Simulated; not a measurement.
# Lattice dynamics of ZrRh (Pm-3m), part 2 of 2

Aim: the vibrations of ZrRh (Pm-3m), their spectra, and whether the structure is stable.

DFT PBEsol, scalar-relativistic, plane waves, PAW; PAW set soft_1.

So far. Step 3 (Tight relaxation): The forces vanish by symmetry and the pressure is 0.000 GPa, within the tolerances set. The cell now holds 17.23 Å³/atom. Step 4 (Linear response at the zone centre): Before it was imposed, the acoustic sum rule was missed by 4.5e-5 eV/Å². Small misses are needed for a sound result but don't prove that mesh and cutoff are converged. The lowest optical mode is real, 163 cm⁻¹. The relaxed cell has a = 3.254 Å (conventional setting).

## 5. Response at finite wavevector

Stability and thermal properties need the whole zone. Linear response on a 4×4×4 q mesh gives force constants as far as a supercell of that size would.

input.yaml reads:

```yaml
crystal:
  lattice:
    - [3.2539339008, 0.0, 0.0]
    - [0.0, 3.2539339008, 0.0]
    - [0.0, 0.0, 3.2539339008]
  atoms:
    - { symbol: Zr, position: [0.5, 0.5, 0.5] }
    - { symbol: Rh, position: [0.0, 0.0, 0.0] }
kpoints:
  mp_grid: { grid: [16, 16, 16] }
hamiltonian:
  xc: pbesol
  pseudopotentials: { kind: paw, paw: { folder: soft_1 }, xc_functional: pbe }
scf:
  occupations: { method: methfessel_paxton, width: 0.2 }
output:
  eigenvalues: true
phonons:
  method: dfpt
  qmesh: [4, 4, 4]
  temperatures: { t_max: 1000, t_step: 50 }
  qpath:
    path:
      - [[0.0, 0.0, 0.0], [0.0, 0.5, 0.0], [0.5, 0.5, 0.0], [0.0, 0.0, 0.0], [0.5, 0.5, 0.5], [0.0, 0.5, 0.0]]
      - [[0.5, 0.5, 0.5], [0.5, 0.5, 0.0]]
    npoints: 10
```

Command:

```
dft run input.yaml --threads 4 --pin off --max-ram 10240MiB --backend cpu --events-out ev --progress --plain --runs-dir out
```

Numbers of over 12 decimals in the logs are rounded to 6 here.

Log:

```text
[...]
Crystal: 2 atoms, lattice volume = 34.453 Å³
Basis set: ecut = 420 eV, 691 PW (Γ), exchange–correlation on 48×48×48 points (8 copies of the dense FFT grid, shifted against one another)
Bands: 19, of which v1, the nominal top of the filled ones, is band 15 counted from 1 (14 counted from 0)
Symmetry: 48 space group operations
k-points: 165 of 4096
[...]
SCF iter   1: F=—  HF=-10474.904607 eV  |F-HF|=—  |Δ(HF+E_count)|=         —  Δρ=3.15e-1  dr2=5.79e1  ethr=3.10e-3  ⟨swp⟩=4.1  Hψ=12153  notcnv=0
[...]
SCF iter  10: F=-10468.945068 eV  HF=-10468.945068 eV  |F-HF|=7.28e-12  |Δ(HF+E_count)|=  1.02e-10  S|Δr|=    0.00e0  Δρ=1.31e-7  dr2=8.31e-12  ethr=1.00e-12  ⟨swp⟩=4.0  Hψ=15438  notcnv=0
SCF 1 converged in 10 iterations: F = -10468.945068 eV  dr2 = 8.31e-12
[...]
phonons: the bands overlap, so this run is a metal and interpolates without the dipole-dipole term. If the crystal is really an insulator or semiconductor, its LO-TO splitting is missing
NSCF: frozen V_eff on 165 k-points
[...]
DFPT response loops at q = (0, 0, 0) (fractional): preconditioner auto → Kerker (q_TF=auto, 2.651 Å⁻¹) (partly filled bands, converged f_vac=0.000); β = 1.00, the filter's whole step (`scf.mixing.beta` (0.50) is not read by the response loops under this deck's `scf.mixing.preconditioner`; to damp them name `kerker` or `kerker_dos`, under which they read `scf.mixing.beta`, and type it under 1.00, their step now; both keys bind the ground state too); Broyden in place of MSR1
[...]
SCF converged after 10 iterations
[...]
Free energy (F): -10468.945068 eV
[...]
Internal energy: -10468.942110 eV  (E = F + TS)
E sigma→0 (E₀):  -10468.944329 eV
Entropy (-TS):   -0.002958 eV (-1.479 meV/atom)
Fermi energy:    18.724992 eV
[...]
--- Band table (eV; the first three rows and the last of 165) ---
  k-point 0: bands = [... 11 lower, 16.3054, 16.3054, 16.3054, 19.8272, 19.8272, 23.0510, 23.0510, 23.0510]
  k-point 1: bands = [... 11 lower, 16.2982, 16.2982, 16.3235, 19.7503, 19.8574, 22.7816, 22.7816, 23.0090]
  k-point 2: bands = [... 11 lower, 16.2791, 16.2791, 16.3761, 19.5289, 19.9375, 22.1765, 22.1765, 22.8891]
  k-point 164: bands = [... 11 lower, 16.4438, 16.4438, 16.4438, 17.7456, 17.7456, 23.6558, 23.6558, 24.3634]
--- Phonons (Γ-DFPT): 2 representative perturbations + reference (Σ response iterations 6) ---
  ASR residual: 5.625e-5 → 0.000e0 eV/Å²; symmetrization residual: 2.390e-5 eV/Å²
  ASR residual per site (eV/Å²): 5.62e-5 3.88e-5
  Γ frequencies (cm⁻¹): 0.00 0.00 0.00 163.46 163.46 163.46
--- Phonons (arbitrary-q DFPT): 10 irreducible q on the 4×4×4 mesh ---
  q = [0.0000, 0.0000, 0.0000] (star 1, of the zone-centre solve; hermiticity 1.01e-5, symmetrization 2.02e-12): -0.00 -0.00 0.00 163.46 163.46 163.46
  q = [0.0000, 0.0000, 0.2500] (star 6, 4 solved perturbations in 4032 linear systems a pass and spin channel, the states on 1296 of 4096 k-point pairs; hermiticity 4.32e-6, symmetrization 9.85e-14): 52.76 52.76 96.85 149.34 149.34 165.39
[...]
q = [0.0000, 0.2500, -0.5000] (star 12, 6 solved perturbations on 1296 of 4096 k-point pairs; hermiticity 3.87e-6, symmetrization 1.64e-14): 44.27 68.92 83.31 115.51 162.32 213.66
[...]
sum rule: each row above includes the acoustic sum rule's correction from the zone centre's row sums; it moved no ω² by more than (0.41 cm⁻¹)²
  mesh force constants: q→R imaginary residual 1.97e-18; ASR residual 5.625e-5 → 0.000e0 eV/Å²; symmetrization residual 3.553e-15 eV/Å²
  interpolated dispersion: 62 rows × 6 modes
  density of states and harmonic sums: on the 20×20×20 q-mesh, interpolated from the force constants of a 4×4×4 supercell (no non-analytic term)
  largest difference from the sums on the solved wave vectors: F 2.43e-2 eV, S 3.10e-5 and C_V 7.41e-6 eV/K
  zero-point energy: 0.041226 eV/cell   skipped modes (ω ≤ 0): 28, of them read as no rigid motion or as one in doubt: 25 (9.350e-2 modes/cell left out, lowest -49.84 cm⁻¹)   left out of the sums: 1.56e-2 of the cell's modes: C_V's classical limit lies that fraction below 3 k_B per atom; for a crystal, a wire or a layer, F and S can be off by more, and a phonons.interpolated_qmesh denser along its periods is the remedy for the sampling
```

The job ended after 10 min (4 threads of Arm Neoverse V1, shared host; peak memory 3.6 GiB; 39 min of CPU time).

This step gave:

```yaml
sum_rule_residual_before_enforcement: 5.62e-5 eV/Å²
lowest_frequency_on_the_path: -49.84 cm⁻¹
highest_frequency_on_the_path_or_at_a_solved_wavevector: 223.1 cm⁻¹
lowest_mode_on_the_q_mesh_acoustic_modes_at_gamma_apart: -49.84 cm⁻¹
```

Frequencies (cm⁻¹) solved at each irreducible wavevector; negative means imaginary. Frequencies by wavevector, by row:

| q in reciprocal lattice units | star | mode 1 | mode 2 | mode 3 | mode 4 | mode 5 | mode 6 |
| --- | --- | --- | --- | --- | --- | --- | --- |
| 0 0 0 | 1 | 0 | 0 | 0 | 163.5 | 163.5 | 163.5 |
| 0 0 0.25 | 6 | 52.8 | 52.8 | 96.8 | 149.3 | 149.3 | 165.4 |
| 0 0 -0.5 | 3 | 86.2 | 86.2 | 103 | 103 | 115.1 | 223.1 |
| 0 0.25 0.25 | 12 | 41.4 | 66.8 | 67.8 | 134.3 | 156.4 | 174.3 |
| 0 0.25 -0.5 | 12 | 44.3 | 68.9 | 83.3 | 115.5 | 162.3 | 213.7 |
| 0 -0.5 -0.5 | 3 | 53.4 | 53.4 | 70 | 124 | 198.3 | 198.3 |
| 0.25 0.25 0.25 | 8 | -49.8 | 35.5 | 35.5 | 159.7 | 162.5 | 162.5 |
| 0.25 0.25 -0.5 | 12 | 28.2 | 65.8 | 74.3 | 141.2 | 160.1 | 203.7 |
| 0.25 -0.5 -0.5 | 6 | 51.5 | 78.6 | 78.6 | 152.7 | 195.4 | 195.4 |
| -0.5 -0.5 -0.5 | 1 | 74.6 | 74.6 | 74.6 | 192.4 | 192.4 | 192.4 |

Interpolated from a 4×4×4 q mesh. Phonon branches along the path, in cm⁻¹:

| point | branch 1 | branch 2 | branch 3 | branch 4 | branch 5 | branch 6 |
| --- | --- | --- | --- | --- | --- | --- |
| Γ | 0 | 0 | 0 | 164 | 164 | 164 |
| halfway | 53 | 53 | 97 | 149 | 149 | 165 |
| X | 86 | 86 | 103 | 103 | 115 | 223 |
| halfway | 44 | 69 | 83 | 116 | 162 | 214 |
| M | 53 | 53 | 70 | 124 | 198 | 198 |
| halfway | 41 | 67 | 68 | 134 | 156 | 174 |
| Γ | 0 | 0 | 0 | 164 | 164 | 164 |
| halfway | -50 | 36 | 36 | 160 | 162 | 162 |
| R | 75 | 75 | 75 | 192 | 192 | 192 |
| halfway | 28 | 66 | 74 | 141 | 160 | 204 |
| X | 86 | 86 | 103 | 103 | 115 | 223 |
| jump to R | 75 | 75 | 75 | 192 | 192 | 192 |
| halfway | 52 | 79 | 79 | 153 | 195 | 195 |
| M | 53 | 53 | 70 | 124 | 198 | 198 |

The phonon branches as a text plot (rows in cm⁻¹):

```
    217 |      *****                                  ****
    206 |           ***                             **
    195 |     *       ****                   *******      *******
    183 |    *       *    ***               *    *
    172 |           *      ******        ***      **       *
    161 |****                *  *********          **       *
    149 |   *      *          ***      *             **      *
    138 |    *    *          ***    *               *  *      *
    126 |     *  *   ********        **              *  *      **
    115 |      **  **                                 ** *
    104 |    ******                                     **
     92 |   *    *            **     **                 *
     81 |      *******   **         *       **  ***  *********
     70 |  *  *   *** ***  ***  *          * ***** ** **  *   * *
     58 |   **     * ******   *          ** *     *  **    ** ***
     47 | *          ** ****** *   *                         *
     35 |  *        *           **      *  *       * *
     24 |**                   *     ****            *
     13 |*                     * * *
      1 |                       ***
    -10 |
    -21 |
    -33 |
    -44 |                               ***
         Γ      X      M          Γ            R        X|R     M
```

Tetrahedra on a 20×20×20 mesh, mean over bins of 5 cm-1. Interpolated from a 4×4×4 q mesh. Phonon density of states against wavenumber; read off at these points:

| wavenumber (cm⁻¹) | phonon density of states (1/cm⁻¹/cell) |
| --- | --- |
| -52 | 0 |
| -42 | 0.00147 |
| -32 | 0.00181 |
| -22 | 0.00173 |
| -12 | 0.0017 |
| -8 | 0.00178 |
| 2 | 0.00229 |
| 12 | 0.00411 |
| 22 | 0.00839 |
| 32 | 0.0210 |
| 42 | 0.0452 |
| 52 | 0.0473 |
| 62 | 0.0593 |
| 72 | 0.0747 |
| 82 | 0.0205 |
| 88 | 0.00972 |
| 98 | 0.00712 |
| 108 | 0.00299 |
| 118 | 0.0129 |
| 128 | 0.0287 |
| 138 | 0.0406 |
| 148 | 0.0308 |
| 158 | 0.0312 |
| 168 | 0.0352 |
| 178 | 0.0285 |
| 182 | 0.0285 |
| 192 | 0.0428 |
| 202 | 0.0218 |
| 212 | 0.0113 |
| 222 | 0.00198 |

The partial phonon density of states has structure finer than the step of the table below, so its rows give means over 10 cm⁻¹, whole bins alone (the curve runs from -57 to 239 cm⁻¹). Peaks (cm⁻¹: height): Rh 73.1: 0.0668, 158.6: 0.0108; Zr 62.0: 0.0114, 136.3: 0.0293, 147.5: 0.0310, 158.6: 0.0323, 169.8: 0.0282, 179.1: 0.0303, 194.0: 0.0425.

Phonopy on the run's constants, 17x17x17 mesh, Gaussian sigma 2.1 cm-1. Interpolated from a 4×4×4 q mesh. The partial phonon density of states by wavenumber; means over each step; values in 1/cm⁻¹/cell:

| wavenumber (cm⁻¹) | Rh | Zr |
| --- | --- | --- |
| -50 | 7.2e-4 | 1.4e-4 |
| -40 | 0.00127 | 2.3e-4 |
| -30 | 0.00232 | 4.2e-4 |
| -20 | 0.00173 | 3.4e-4 |
| -10 | 8.6e-4 | 1.2e-4 |
| 0 | 1.8e-4 | 1.3e-4 |
| 10 | 0.00195 | 6.3e-4 |
| 20 | 0.00660 | 0.00241 |
| 30 | 0.0138 | 0.00412 |
| 40 | 0.0298 | 0.00670 |
| 50 | 0.0371 | 0.00833 |
| 60 | 0.0446 | 0.0111 |
| 70 | 0.0567 | 0.00871 |
| 80 | 0.0377 | 0.00382 |
| 90 | 0.00908 | 0.00134 |
| 100 | 0.00561 | 8.8e-4 |
| 110 | 9.7e-4 | 0.00429 |
| 120 | 0.00259 | 0.0194 |
| 130 | 0.00578 | 0.0251 |
| 140 | 0.00849 | 0.0249 |
| 150 | 0.00824 | 0.0224 |
| 160 | 0.00830 | 0.0246 |
| 170 | 0.00654 | 0.0247 |
| 180 | 0.00335 | 0.0257 |
| 190 | 0.00266 | 0.0330 |
| 200 | 0.00214 | 0.0277 |
| 210 | 6.9e-4 | 0.0135 |
| 220 | 1.3e-4 | 0.00523 |
| 230 | 6.0e-7 | 1.0e-4 |

Second derivatives of the energy by pair, one row for each kind of neighbour of each atom listed. Each entry sums the pair over the periodic images of the supercell that the q mesh stands for, and in a polar crystal it holds the long-range dipole part too. Force constants by pair, by row:

| atom | neighbour | distance (Å) | third of the trace (eV/Å²) | along the pair's line (eV/Å²) |
| --- | --- | --- | --- | --- |
| Zr1 | itself | 0 | 8.082 | – |
| Zr1 | Rh | 2.818 | -0.4546 | -1.702 |
| Zr1 | Zr | 3.254 | -0.5976 | -2.221 |
| Zr1 | Zr | 4.602 | -0.025 | -0.1207 |
| Zr1 | Rh | 5.396 | -0.0461 | -0.2165 |
| Zr1 | Zr | 5.636 | -0.0432 | -0.0168 |
| Zr1 | Zr | 6.508 | 0.2787 | 0.7797 |
| Zr1 | Rh | 7.092 | -0.0066 | -0.0369 |
| Zr1 | Zr | 7.276 | 0.003 | 0.042 |
| Rh2 | itself | 0 | 2.749 | – |
| Rh2 | Zr | 2.818 | -0.4546 | -1.702 |
| Rh2 | Rh | 3.254 | 0.2394 | -0.0041 |
| Rh2 | Rh | 4.602 | 0.0507 | 0.1356 |
| Rh2 | Zr | 5.396 | -0.0461 | -0.2165 |
| Rh2 | Rh | 5.636 | -0.0125 | -0.0241 |
| Rh2 | Rh | 6.508 | 0.2094 | 0.6604 |
| Rh2 | Zr | 7.092 | -0.0066 | -0.0369 |
| Rh2 | Rh | 7.276 | 0.0027 | -0.0065 |

Symmetry leaves 10 wavevectors to solve. The lowest mode among them, the acoustic zeros apart, lies at q = (0.25, 0.25, 0.25) and is imaginary, 49.8i cm⁻¹, so the energy falls along it.

## 6. Isotope substitution

An isotope changes the mass and not the force constants, so no new electronic calculation is needed; the shifts show which modes move this element.

The same force constants with the mass of Zr changed from 91.222 to 95.908 u (phonopy, no LO-TO term). Both lists are sorted by frequency; levels can cross, so a row need not hold one and the same mode. Modes under 3 cm⁻¹ are left out. Isotope shifts, by row:

| q | rank | natural mass (cm⁻¹) | changed mass (cm⁻¹) |
| --- | --- | --- | --- |
| 0 0 0 | 4 | 163.5 | 161.3 |
| 0 0 0 | 5 | 163.5 | 161.3 |
| 0 0 0 | 6 | 163.5 | 161.3 |
| 0 0 0.25 | 1 | 52.76 | 52.15 |
| 0 0 0.25 | 2 | 52.76 | 52.15 |
| 0 0 0.25 | 3 | 96.85 | 96.63 |
| 0 0 0.25 | 4 | 149.3 | 147.3 |
| 0 0 0.25 | 5 | 149.3 | 147.3 |
| 0 0 0.25 | 6 | 165.4 | 161.7 |
| 0 0 -0.5 | 1 | 86.25 | 86.25 |
| 0 0 -0.5 | 2 | 86.25 | 86.25 |
| 0 0 -0.5 | 3 | 103 | 100.5 |
| 0 0 -0.5 | 4 | 103 | 100.5 |
| 0 0 -0.5 | 5 | 115.1 | 115.1 |
| 0 0 -0.5 | 6 | 223.1 | 217.6 |
| 0 0.25 0.25 | 1 | 41.4 | 41.13 |
| 0 0.25 0.25 | 2 | 66.83 | 66.22 |
| 0 0.25 0.25 | 3 | 67.8 | 67.61 |
| 0 0.25 0.25 | 4 | 134.3 | 132.2 |
| 0 0.25 0.25 | 5 | 156.4 | 152.9 |
| 0 0.25 0.25 | 6 | 174.3 | 171.2 |

A mode of this element alone would shift by -2.47 %. The highest zone-centre frequency without the field goes from 163.5 to 161.3 cm⁻¹ (-1.3 %). The product of the frequency ratios over all optical modes at Γ is 0.961; the product rule, (m/m′)^(3k/2) (M′/M)^(3/2) with k = 1 such atoms and M the mass of the cell, gives 0.961.

## 7. Summary of results

| Item | Value |
| --- | --- |
| space group after relaxation (within 0.01 Å) | Pm-3m |
| volume per atom | 17.2 Å³ |
| electronic character | no gap on this mesh |
| highest optical mode at the zone centre (no LO-TO term) | 163 cm⁻¹ |
| lowest optical zone-centre mode | 163 cm⁻¹ |
| lowest mode on the q mesh (acoustic modes at Γ apart) | -49.8 cm⁻¹ |
| highest frequency on the path or at a solved wavevector | 223 cm⁻¹ |
| imaginary modes on the 4×4×4 q mesh | yes |

What this shows: Modes are clearly imaginary (beyond 10i cm⁻¹) at 1 of the 10 irreducible wavevectors, most at q = (0.25, 0.25, 0.25) (49.8i cm⁻¹), so this structure is not a minimum of the energy. The optical modes at Γ form one degenerate level at 163 cm⁻¹. With no gap, or one that is small against the smearing, the frequencies hang on the k mesh and the smearing, most of all near Kohn anomalies. The phonon runs are without spin polarisation, although the cell has an odd electron count. The PAW files were made for PBE and serve the other functionals too. These are harmonic frequencies at zero temperature: anharmonic shifts, linewidths and thermal expansion are left out.

[Logs are printed without paths, hosts, clocks, repeated set-up lines and the standing remarks that a program may print on its own settings, such as how far it seeks lower states.]

[Hosts, paths, dates, database ids (printed as entryN), source tags and the programs' standing remarks are cut or masked in the printed files.]
